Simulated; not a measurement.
# Polarisability and absorbance of two-dimensional MnS (model structure)

A sheet has no bulk dielectric constant, so the results for MnS (model structure) are given per area. The structure is a model built here, which may or may not match a known phase.

Calculated with an electronic-structure code; DFT, PBE+U, plane-wave PAW, default files, scalar-relativistic, independent-particle optical response without local fields.

In doubt: warnings of the run leave room for a lower electronic state, so energies may not be the lowest and differences between runs may mislead.

## (1) The starting structure

The cell holds 4 atoms: 2 Mn and 2 S. Cell: a = 3.425 Å, b = 3.425 Å, c = 29.713 Å, α = 90.0°, β = 90.0°, γ = 90.0°. All Se replaced by S in a single layer of MnSe. Vacuum lies along c. The height across the vacuum is the one that the program set for its solve, not the one typed.

## (2) Relaxation

Spectra hang on bond lengths, so the cell is first brought to its minimum.

This step: DFT, PBE+U, plane-wave PAW, default files, scalar-relativistic, relaxation.

Contents of input.yaml:

```yaml
crystal:
  lattice:
    - [3.42495154, 0.0, 0.0]
    - [0.0, 3.42495154, 0.0]
    - [0.0, 0.0, 19.11921781]
  atoms:
    - { symbol: Mn, position: [0.0, 0.5, 0.5], spin: 4.0 }
    - { symbol: Mn, position: [0.5, 0.0, 0.5], spin: 4.0 }
    - { symbol: S, position: [0.0, 0.0, 0.42267903] }
    - { symbol: S, position: [0.5, 0.5, 0.57732097] }
  periodic: [true, true, false]
magnetization:
  spin_polarized: true
kpoints:
  mp_grid: { grid: [8, 8, 1] }
scf:
  occupations: { method: fermi_dirac, width: 0.05 }
hamiltonian:
  xc: pbe
  pseudopotentials: { kind: paw }
  hubbard: [{ species: Mn, l: d, u_eff: 3.9 }]
output:
  forces: true
  stress: true
relax:
  f_tol: 0.02
  max_steps: 50
  cell: {}
```

Started as:

```bash
$ dft run input.yaml --threads 4 --pin off --max-ram 8192MiB --backend cpu --events-out ev --progress --plain --runs-dir out
```

Numbers of over 12 decimals in the logs are rounded to 6 here.

The program printed:

```text
Warning: crystal.periodic: the lattice vector that does not repeat stood 0.000° off the slab's normal, 19.119 Å along it as the deck builds it. The run solves the slab on a vector along the normal, 29.713 Å long, with every atom where it was (on the deck's vector they left 16.16 Å outside them, and the widest stretch free of ions among them is 1.48 Å). A fractional position that the run reports is one of the run's ce [...]
crystal.periodic: the lattice vector that does not repeat stood 0.000° off the slab's normal, 19.119 Å along it as the deck builds it. The run solves the slab on a vector along the normal, 29.713 Å long, with every atom where it was (on the deck's vector they left 16.16 Å outside them, and the widest stretch free of ions among them is 1.48 Å). A fractional position that the run reports is one of the run's cell, which [...]
Mn: projections on atomic orbitals take those of the free atom [Ne] 3s2 3p6 3d5 4s2, of charge +0.00 (hamiltonian.pseudopotentials.projection_atoms); the dataset's partial waves leave at most 9.0e-7 of an orbital's norm unspanned inside its sphere
S: projections on atomic orbitals take those of the free atom [Ne] 3s2 3p4, of charge +0.00 (hamiltonian.pseudopotentials.projection_atoms); the dataset's partial waves leave at most 1.6e-7 of an orbital's norm unspanned inside its sphere
Engine: dft, x86_64-unknown-linux-gnu
Pseudopotentials: kind: paw
Pseudopotential: Mn, paw, valence charge 15, recommended cutoff 420 eV (normal), Mn.paw
Pseudopotential: S, paw, valence charge 6, recommended cutoff 420 eV (normal), S.paw
Functional definition: PBE
  parameter kappa = 0.804
  parameter beta = 0.066725
  exchange = pbe_x(kappa = kappa, mu = beta*pi^2/3)
  correlation = pbe_c(beta = beta)
Crystal: 4 atoms, lattice volume = 348.545 Å³
Basis set: ecut = 420 eV, 6807 PW (Γ), exchange–correlation on 48×48×400 points (8 copies of the dense FFT grid, shifted against one another)
Bands: 30, of which v1, the nominal top of the filled ones, is band 21 counted from 1 (20 counted from 0)
Symmetry: 16 space group operations
Space group: P4/nmm (ITA 129), of the structure as read, at distance tolerance 7.0e-5 Å
Magnetic group: BNS 129.411 (UNI 1071), of the structure as read, at distance tolerance 7.0e-5 Å
k-points: 15 of 64
Non-local potential: Mn, projectors of the file, l = 0: 3, l = 1: 2, l = 2: 3, l = 3: 1
Non-local potential: S, projectors of the file, l = 0: 2, l = 1: 2, l = 2: 2
PAW form: soft (Blöchl's): semilocal exchange-correlation on the pseudo side does not see the compensation charge
PAW one-centre angular grid: Mn, 590 points (default); XC on 64 Gauss nodes
PAW one-centre angular grid: S, 110 points (default); XC on 64 Gauss nodes
Initial density: superposition of atomic densities (neutral atoms: chi_scale 0, normalization atom)
Starting moments: Σ|m| = 8 μB on 2 of 4 sites
Initial wavefunctions: pseudopotential atomic-orbital guess
Functional: x = pbe(κ = 0.804, μ = 0.219515), c = pbe(β = 0.066725)
SCF iter   1: F=—  HF=-9597.477557 eV  |F-HF|=—  |Δ(HF+E_count)|=         —  Δρ=1.48e-2 (↑1.48e-2 ↓1.26e-2)  dr2=4.11e0  dr2_m=1.85e-1  M=8.163 μB ∫|m|=8.278 μB  β_m=1.00  ethr=3.10e-3  ⟨swp⟩=18.9  Hψ=8093  notcnv=0
preconditioner: auto → none  [metal: Δε(μ)=0.111 eV  Ē_g=9.866 eV  σ=0.050 eV  W_gap=0.48  n_scr=38 (ndim 8)  ℏωp=10.1 eV  f_vac=0.777  D(μ)=2.90/eV (n_scr^D=10)  sad-step TF]
SCF iter   2: F=—  HF=-9597.264632 eV  |F-HF|=—  |Δ(HF+E_count)|=   2.13e-1  Δρ=7.02e-3 (↑6.80e-3 ↓7.02e-3)  dr2=1.92e0  dr2_m=3.32e-3  M=8.141 μB ∫|m|=8.322 μB  β_m=1.00  ethr=3.10e-3  ⟨swp⟩=4.2  Hψ=2000  notcnv=0  defer=57
SCF iter   3: F=—  HF=-9596.881457 eV  |F-HF|=—  |Δ(HF+E_count)|=   3.83e-1  Δρ=3.56e-3 (↑2.62e-3 ↓3.56e-3)  dr2=1.21e-1  dr2_m=1.12e-2  M=8.334 μB ∫|m|=8.495 μB  β_m=1.00  ethr=3.10e-3  ⟨swp⟩=4.1  Hψ=1946  notcnv=0  defer=57
SCF iter   4: F=—  HF=-9596.907106 eV  |F-HF|=—  |Δ(HF+E_count)|=   2.56e-2  Δρ=1.79e-3 (↑1.36e-3 ↓1.79e-3)  dr2=3.80e-2  dr2_m=1.04e-3  M=8.257 μB ∫|m|=8.464 μB  β_m=0.30  ethr=2.89e-4  ⟨swp⟩=4.5  Hψ=2421  notcnv=0  defer=51
SCF iter   5: F=—  HF=-9596.933337 eV  |F-HF|=—  |Δ(HF+E_count)|=   2.62e-2  Δρ=1.09e-3 (↑1.09e-3 ↓1.08e-3)  dr2=8.68e-3  dr2_m=1.60e-3  M=8.253 μB ∫|m|=8.466 μB  β_m=0.30  ethr=9.05e-5  ⟨swp⟩=4.1  Hψ=1807  notcnv=0  defer=51
Mixer restart at iter 5: flushing history
spin-set hold released at iteration 5 (site moments contracting): the magnetisation degrees of freedom join the quasi-Newton model from the next iteration; the mixer history was flushed
SCF iter   6: F=—  HF=-9596.951830 eV  |F-HF|=—  |Δ(HF+E_count)|=   1.85e-2  Δρ=1.66e-3 (↑9.18e-4 ↓1.66e-3)  dr2=8.70e-3  dr2_m=3.94e-3  M=8.189 μB ∫|m|=8.423 μB  β_m=0.65  ethr=2.07e-5  ⟨swp⟩=3.1  Hψ=1667  notcnv=0  defer=51
SCF iter   7: F=—  HF=-9596.980690 eV  |F-HF|=—  |Δ(HF+E_count)|=   2.89e-2  Δρ=1.39e-3 (↑1.34e-3 ↓1.39e-3)  dr2=7.70e-3  dr2_m=4.15e-3  M=8.156 μB ∫|m|=8.403 μB  β_m=0.82  ethr=2.07e-5  ⟨swp⟩=4.2  Hψ=2158  notcnv=0  defer=51
SCF iter   8: F=—  HF=-9597.008271 eV  |F-HF|=—  |Δ(HF+E_count)|=   2.76e-2  Δρ=1.91e-3 (↑5.91e-4 ↓1.91e-3)  dr2=2.30e-2  dr2_m=3.36e-3  M=8.040 μB ∫|m|=8.322 μB  β_m=0.91  ethr=1.83e-5  ⟨swp⟩=3.6  Hψ=2086  notcnv=0  defer=56
SCF iter   9: F=—  HF=-9597.015108 eV  |F-HF|=—  |Δ(HF+E_count)|=   6.84e-3  Δρ=9.09e-4 (↑9.09e-4 ↓7.12e-4)  dr2=2.86e-3  dr2_m=1.71e-3  M=7.994 μB ∫|m|=8.293 μB  β_m=0.80  ethr=1.83e-5  ⟨swp⟩=3.6  Hψ=2267  notcnv=0  defer=55
SCF iter  10: F=—  HF=-9597.016150 eV  |F-HF|=—  |Δ(HF+E_count)|=   1.04e-3  Δρ=6.42e-4 (↑2.56e-4 ↓6.42e-4)  dr2=8.87e-4  dr2_m=5.69e-4  M=7.970 μB ∫|m|=8.279 μB  β_m=0.84  ethr=6.81e-6  ⟨swp⟩=3.4  Hψ=2092  notcnv=0  defer=55
SCF iter  11: F=—  HF=-9597.017661 eV  |F-HF|=—  |Δ(HF+E_count)|=   1.51e-3  Δρ=2.33e-4 (↑2.27e-4 ↓2.33e-4)  dr2=2.35e-4  dr2_m=1.53e-4  M=7.909 μB ∫|m|=8.238 μB  β_m=0.92  ethr=2.11e-6  ⟨swp⟩=3.1  Hψ=1977  notcnv=0  defer=55
SCF iter  12: F=—  HF=-9597.017732 eV  |F-HF|=—  |Δ(HF+E_count)|=   7.16e-5  Δρ=7.49e-5 (↑7.49e-5 ↓5.70e-5)  dr2=4.58e-5  dr2_m=8.46e-6  M=7.894 μB ∫|m|=8.226 μB  β_m=0.84  ethr=5.60e-7  ⟨swp⟩=3.3  Hψ=1837  notcnv=0  defer=58
SCF iter  13: F=—  HF=-9597.017747 eV  |F-HF|=—  |Δ(HF+E_count)|=   1.44e-5  Δρ=4.11e-5 (↑4.11e-5 ↓3.91e-5)  dr2=6.29e-6  dr2_m=4.01e-6  M=7.902 μB ∫|m|=8.232 μB  β_m=0.75  ethr=1.09e-7  ⟨swp⟩=3.7  Hψ=1986  notcnv=0  defer=58
[...]
atom   3  S      0.00000000     0.00000000    -0.00508427
  atom   4  S      0.00000000     0.00000000     0.00508427
  max |Σ_I F_I| component: 4.25e-17 eV/Å
--- 2D stress c σ (N/m, compression-positive) ---
        0.028038       0.000000       0.000000
        0.000000       0.028038       0.000000
        0.000000       0.000000       0.000000
  P = ½ c Tr σ = 0.0280 N/m
Occupation matrices written to <dir>
--- The result so far, ahead of a search for a lower minimum behind the relaxation; the run's own can be another ---
--- Relaxed structure (11 steps of the walk, 11 accepted, 2 SCFs on fresh bases) ---
  F+E_penalty+E_count = -9601.60526759 eV   max|allowed force component| = 5.084e-3 eV/Å   (the final SCF, on the basis selected at the relaxed cell)
  cell:  # Å, volume = 595.0566 Å³
    - [4.475112, 0, 0.0]
    - [0, 4.475112, 0.0]
    - [0.0, 0.0, 29.713266]
  atoms:
    - { symbol: Mn, position: [0, 0.5, 0.321729] }
    - { symbol: Mn, position: [0.5, 0, 0.321729] }
    - { symbol: S, position: [0, 0, 0.282834] }
    - { symbol: S, position: [0.5, 0.5, 0.360623] }
--- Search for a lower minimum behind the relaxation: the rows below count on from the relaxation's ---
SCF iter   1: F=—  HF=-9601.027744 eV  |F-HF|=—  |Δ(HF+E_count)|=         —  Δρ=2.18e-2 (↑2.18e-2 ↓1.75e-2)  dr2=2.58e0  dr2_m=1.77e0  M=10.000 μB ∫|m|=10.000 μB  β_m=1.00  ethr=3.10e-3  ⟨swp⟩=15.8  Hψ=6457  notcnv=0
preconditioner: auto → Resta (q_TF=auto, 1.754 Å⁻¹)  ε∞=1.8  [insulator: Δε(μ)=1.456 eV  Ē_g=8.617 eV  σ=0.050 eV  W_gap=1.00  n_scr=52 (ndim 8)  ℏωp=7.8 eV  f_vac=0.800  D(μ)=0.00/eV (n_scr^D=0)  ε∞_Penn≈1.8  vacuum switching on, ρ_ref=5.4e-3 e/Å³]
spin=Collinear: Resta preconditioning applied to the charge; magnetization (m = ρ↑ − ρ↓) channel mixes plain (no charge-response kernel on spin).
SCF iter   2: F=—  HF=-9600.593938 eV  |F-HF|=—  |Δ(HF+E_count)|=   4.34e-1  Δρ=4.73e-3 (↑4.09e-3 ↓4.73e-3)  dr2=7.04e-1  dr2_m=2.28e-3  M=10.000 μB ∫|m|=10.000 μB  β_m=1.00  ethr=3.10e-3  ⟨swp⟩=3.0  Hψ=1896  notcnv=0  defer=40
SCF iter   3: F=—  HF=-9601.054540 eV  |F-HF|=—  |Δ(HF+E_count)|=   4.61e-1  Δρ=1.97e-3 (↑1.74e-3 ↓1.97e-3)  dr2=6.87e-2  dr2_m=4.94e-4  M=10.000 μB ∫|m|=10.000 μB  β_m=1.00  ethr=1.68e-3  ⟨swp⟩=3.2  Hψ=1755  notcnv=0  defer=40
SCF iter   4: F=—  HF=-9601.343993 eV  |F-HF|=—  |Δ(HF+E_count)|=   2.89e-1  Δρ=8.50e-4 (↑8.50e-4 ↓5.96e-4)  dr2=9.59e-3  dr2_m=2.82e-4  M=10.000 μB ∫|m|=10.001 μB  β_m=1.00  ethr=1.64e-4  ⟨swp⟩=3.5  Hψ=2074  notcnv=0  defer=41
SCF iter   5: F=—  HF=-9601.476876 eV  |F-HF|=—  |Δ(HF+E_count)|=   1.33e-1  Δρ=4.74e-4 (↑2.97e-4 ↓4.74e-4)  dr2=2.35e-3  dr2_m=2.71e-4  M=10.000 μB ∫|m|=10.001 μB  β_m=1.00  ethr=2.28e-5  ⟨swp⟩=2.8  Hψ=1864  notcnv=0  defer=40
SCF iter   6: F=—  HF=-9601.538684 eV  |F-HF|=—  |Δ(HF+E_count)|=   6.18e-2  Δρ=2.77e-4 (↑2.77e-4 ↓1.15e-4)  dr2=2.78e-4  dr2_m=1.57e-4  M=10.000 μB ∫|m|=10.001 μB  β_m=1.00  ethr=5.59e-6  ⟨swp⟩=2.4  Hψ=1730  notcnv=0  defer=40
SCF iter   7: F=—  HF=-9601.570890 eV  |F-HF|=—  |Δ(HF+E_count)|=   3.22e-2  Δρ=9.29e-5 (↑9.29e-5 ↓5.61e-5)  dr2=5.36e-5  dr2_m=1.81e-5  M=10.000 μB ∫|m|=10.001 μB  β_m=1.00  ethr=6.62e-7  ⟨swp⟩=2.6  Hψ=1682  notcnv=0  defer=40
SCF iter   8: F=—  HF=-9601.587866 eV  |F-HF|=—  |Δ(HF+E_count)|=   1.70e-2  Δρ=4.30e-5 (↑2.08e-5 ↓4.30e-5)  dr2=8.43e-6  dr2_m=3.26e-6  M=10.000 μB ∫|m|=10.001 μB  β_m=0.30  ethr=1.28e-7  ⟨swp⟩=2.8  Hψ=1710  notcnv=0  defer=40
Mixer restart at iter 8: flushing history
spin-set hold released at iteration 8 (site moments contracting): the magnetisation degrees of freedom join the quasi-Newton model from the next iteration; the mixer history was flushed
SCF iter   9: F=—  HF=-9601.596644 eV  |F-HF|=—  |Δ(HF+E_count)|=   8.78e-3  Δρ=5.78e-5 (↑5.78e-5 ↓4.83e-5)  dr2=1.25e-6  dr2_m=1.50e-5  M=10.000 μB ∫|m|=10.001 μB  β_m=0.65  ethr=2.01e-8  ⟨swp⟩=3.1  Hψ=1837  notcnv=0  defer=40
SCF iter  10: F=—  HF=-9601.605274 eV  |F-HF|=—  |Δ(HF+E_count)|=   8.63e-3  Δρ=5.76e-5 (↑2.74e-5 ↓5.76e-5)  dr2=2.79e-5  dr2_m=2.21e-6  M=10.000 μB ∫|m|=10.001 μB  β_m=0.61  ethr=2.98e-9  ⟨swp⟩=4.0  Hψ=2595  notcnv=0  defer=40
SCF iter  11: F=—  HF=-9601.605269 eV  |F-HF|=—  |Δ(HF+E_count)|=   5.55e-6  Δρ=4.38e-5 (↑4.38e-5 ↓9.78e-6)  dr2=6.86e-6  dr2_m=3.70e-6  M=10.000 μB ∫|m|=10.001 μB  β_m=0.59  ethr=2.98e-9  ⟨swp⟩=3.5  Hψ=1952  notcnv=0  defer=40
SCF iter  12: F=—  HF=-9601.605268 eV  |F-HF|=—  |Δ(HF+E_count)|=   1.14e-6  Δρ=2.06e-5 (↑2.06e-5 ↓6.23e-6)  dr2=9.11e-7  dr2_m=9.17e-7  M=10.000 μB ∫|m|=10.001 μB  β_m=0.73  ethr=2.98e-9  ⟨swp⟩=3.1  Hψ=1762  notcnv=0  defer=40
SCF iter  13: F=-9601.605268 eV  HF=-9601.605268 eV  |F-HF|=7.82e-8  |Δ(HF+E_count)|=   1.76e-7  Δρ=3.85e-6 (↑3.85e-6 ↓1.47e-6)  dr2=9.70e-8  dr2_m=3.23e-8  M=10.000 μB ∫|m|=10.001 μB  ethr=2.38e-10  ⟨swp⟩=2.3  Hψ=2946  notcnv=0
SCF 1 converged in 13 iterations: F = -9601.605268 eV  dr2 = 9.70e-8
a single-point calculation of the run's input, under the relaxation's own `scf.mixing.negative_modes` where the relaxation goes by `scf.lower_state_search: light` itself or types `scf.max_iter`, was made at the relaxed geometry, from the atoms, in 13 SCF iterations in all. It converged +0.0 meV from the relaxation's final energy, with moments (4.42, 4.42, 0.08, 0.08 Bohr magnetons, atom by atom), which does not count as lower, and the relaxation's result stands. No further magnetic order was relaxed to its end, and one can end lower (see `relax.adjacent_minimum`). Of at least 1 other set(s) of starting moments it isn't known whether they lead lower.
SCF converged after 6 iterations
Magnetization: 10.0000 μB (26.0000 up, 16.0000 down)
Absolute magnetization: 10.0006 μB (∫|ρ↑−ρ↓|, with the PAW one-centre terms)
Spin contamination: 0.0235 ħ² per cell (⟨S²⟩ above its minimum at these occupations)
Per-site moments (μB) at R_I (Å): [(4.423065, 1.038835), (4.423065, 1.038835), (0.078906, 1.038835), (0.078906, 1.038835)]
Free energy (F): -9601.605268 eV
Harris-Foulkes:  -9601.605268 eV  (|F-HF|=1.00e-10)
Internal energy: -9601.605268 eV  (E = F + TS)
E sigma→0 (E₀):  -9601.605268 eV
Fermi energy:    -4.815841 eV
--- Per-component energies (eV) ---
  E_band       = -1261.352838
  E_kinetic    = 804.876271
  E_local      = -57245.833449  (includes V_loc(G=0)·N_el)
  E_nonlocal   = 562.436653
  E_hartree    = 27858.335220
  E_xc         = -413.810570
  E_vxc        = -455.189871  (∫ρ·V_xc dr)
  E_hubbard    = 1.055696  (on-site DFT+U / exact-exchange correction)
  E_vhub       = -18.350171  (the Hubbard potential's part of the band-sum identity)
  E_paw        = -3813.755661  (= ΣΔE_a)
  E_vpaw       = -625.962238  (= ΣTr[D̂ρ^β])
  E_aug_tail   = -0.000016  (compensation charges beyond the density's cutoff)
  E_ewald      = 22645.090588
  E_smearing   = -0.000000  (= −TS)
  E_closure    = 0.000000  (closes the sum)
  Σ components = -9601.605268   (vs F -9601.605268, Δ=0.00e0)
--- Forces (eV/Å), atoms counted from 1 ---
  atom   1  Mn     0.00000000     0.00000000     0.00000000
  atom   2  Mn     0.00000000     0.00000000    -0.00000000
  atom   3  S      0.00000000     0.00000000    -0.00508427
  atom   4  S      0.00000000     0.00000000     0.00508427
  max |Σ_I F_I| component: 4.25e-17 eV/Å
--- 2D stress c σ (N/m, compression-positive) ---
        0.028038       0.000000       0.000000
        0.000000       0.028038       0.000000
        0.000000       0.000000       0.000000
  P = ½ c Tr σ = 0.0280 N/m
--- Relaxed structure (11 steps of the walk, 11 accepted, 2 SCFs on fresh bases) ---
  F+E_penalty+E_count = -9601.60526759 eV   max|allowed force component| = 5.084e-3 eV/Å   (the final SCF, on the basis selected at the relaxed cell)
  cell:  # Å, volume = 595.0566 Å³
    - [4.475112, 0, 0.0]
    - [0, 4.475112, 0.0]
    - [0.0, 0.0, 29.713266]
  atoms:
    - { symbol: Mn, position: [0, 0.5, 0.321729] }
    - { symbol: Mn, position: [0.5, 0, 0.321729] }
    - { symbol: S, position: [0, 0, 0.282834] }
    - { symbol: S, position: [0.5, 0.5, 0.360623] }
```

The job ended after 83 s (4 threads of Intel Xeon Platinum 8488C (Sapphire Rapids), shared host; peak memory 1.3 GiB).

With the open boundary the program solves in a cell lengthened to 29.7 Å along the normal; volumes below are of that cell.

Relaxation path:

| step | energy less that of the first step (eV) | largest force component (eV/Å) | volume (Å³) |
| --- | --- | --- | --- |
| 1 | 0.0000 | 2.5264 | 348.55 |
| 2 | -1.6500 | 1.8742 | 383.58 |
| 3 | -3.0084 | 0.1582 | 420.03 |
| 4 | -3.7291 | 0.0728 | 458.55 |
| 5 | -4.0882 | 0.1156 | 497.37 |
| 6 | -4.1474 | 0.0646 | 521.90 |
| 7 | -4.1481 | 0.0177 | 520.79 |
| 8* | -4.3940 | 0.0305 | 520.79 |
| 9 | -4.5108 | 0.0099 | 546.67 |
| 10 | -4.5810 | 0.0557 | 584.87 |
| 11 | -4.5837 | 0.0295 | 593.57 |
| 12 | -4.5839 | 0.0056 | 595.06 |
| 13* | -4.5875 | 0.0051 | 595.06 |
| 13* | -4.5875 | 0.0051 | 595.06 |

Relaxation steps marked * repeat the geometry before them on a plane-wave basis chosen anew for their cell, so energy and pressure can jump there.

Forces are held to the 16 operations that the run works with; a distortion that breaks them can't arise in this run.

| cell as run | before | after | change |
| --- | --- | --- | --- |
| a (Å) | 3.425 | 4.475 | +30.7 % |
| b (Å) | 3.425 | 4.475 | +30.7 % |

The atoms that moved most (Å, along periodic axes as changes of fractional coordinates times the final cell, across vacuum about the mean position):

| atom | dx | dy | dz | length |
| --- | --- | --- | --- | --- |
| S3 | 0.000 | 0.000 | 0.323 | 0.323 |
| S4 | 0.000 | 0.000 | -0.323 | 0.323 |

Final coordinates:

```xyz
4
Lattice="4.4751 0.0000 0.0000 0.0000 4.4751 0.0000 0.0000 0.0000 29.7133" Properties=species:S:1:pos:R:3
Mn    0.0000    2.2376    9.5596
Mn    2.2376    0.0000    9.5596
S     0.0000    0.0000    8.4039
S     2.2376    2.2376   10.7153
```

The relaxation ends with a largest force component of 0.0051 eV/Å.

[end of part 1 of 2]

[Logs are printed without paths, hosts, clocks, repeated set-up lines and the standing remarks that a program may print on its own settings, such as how far it seeks lower states.]

[Hosts, paths, dates, database ids (printed as entryN), source tags and the programs' standing remarks are cut or masked in the printed files.]
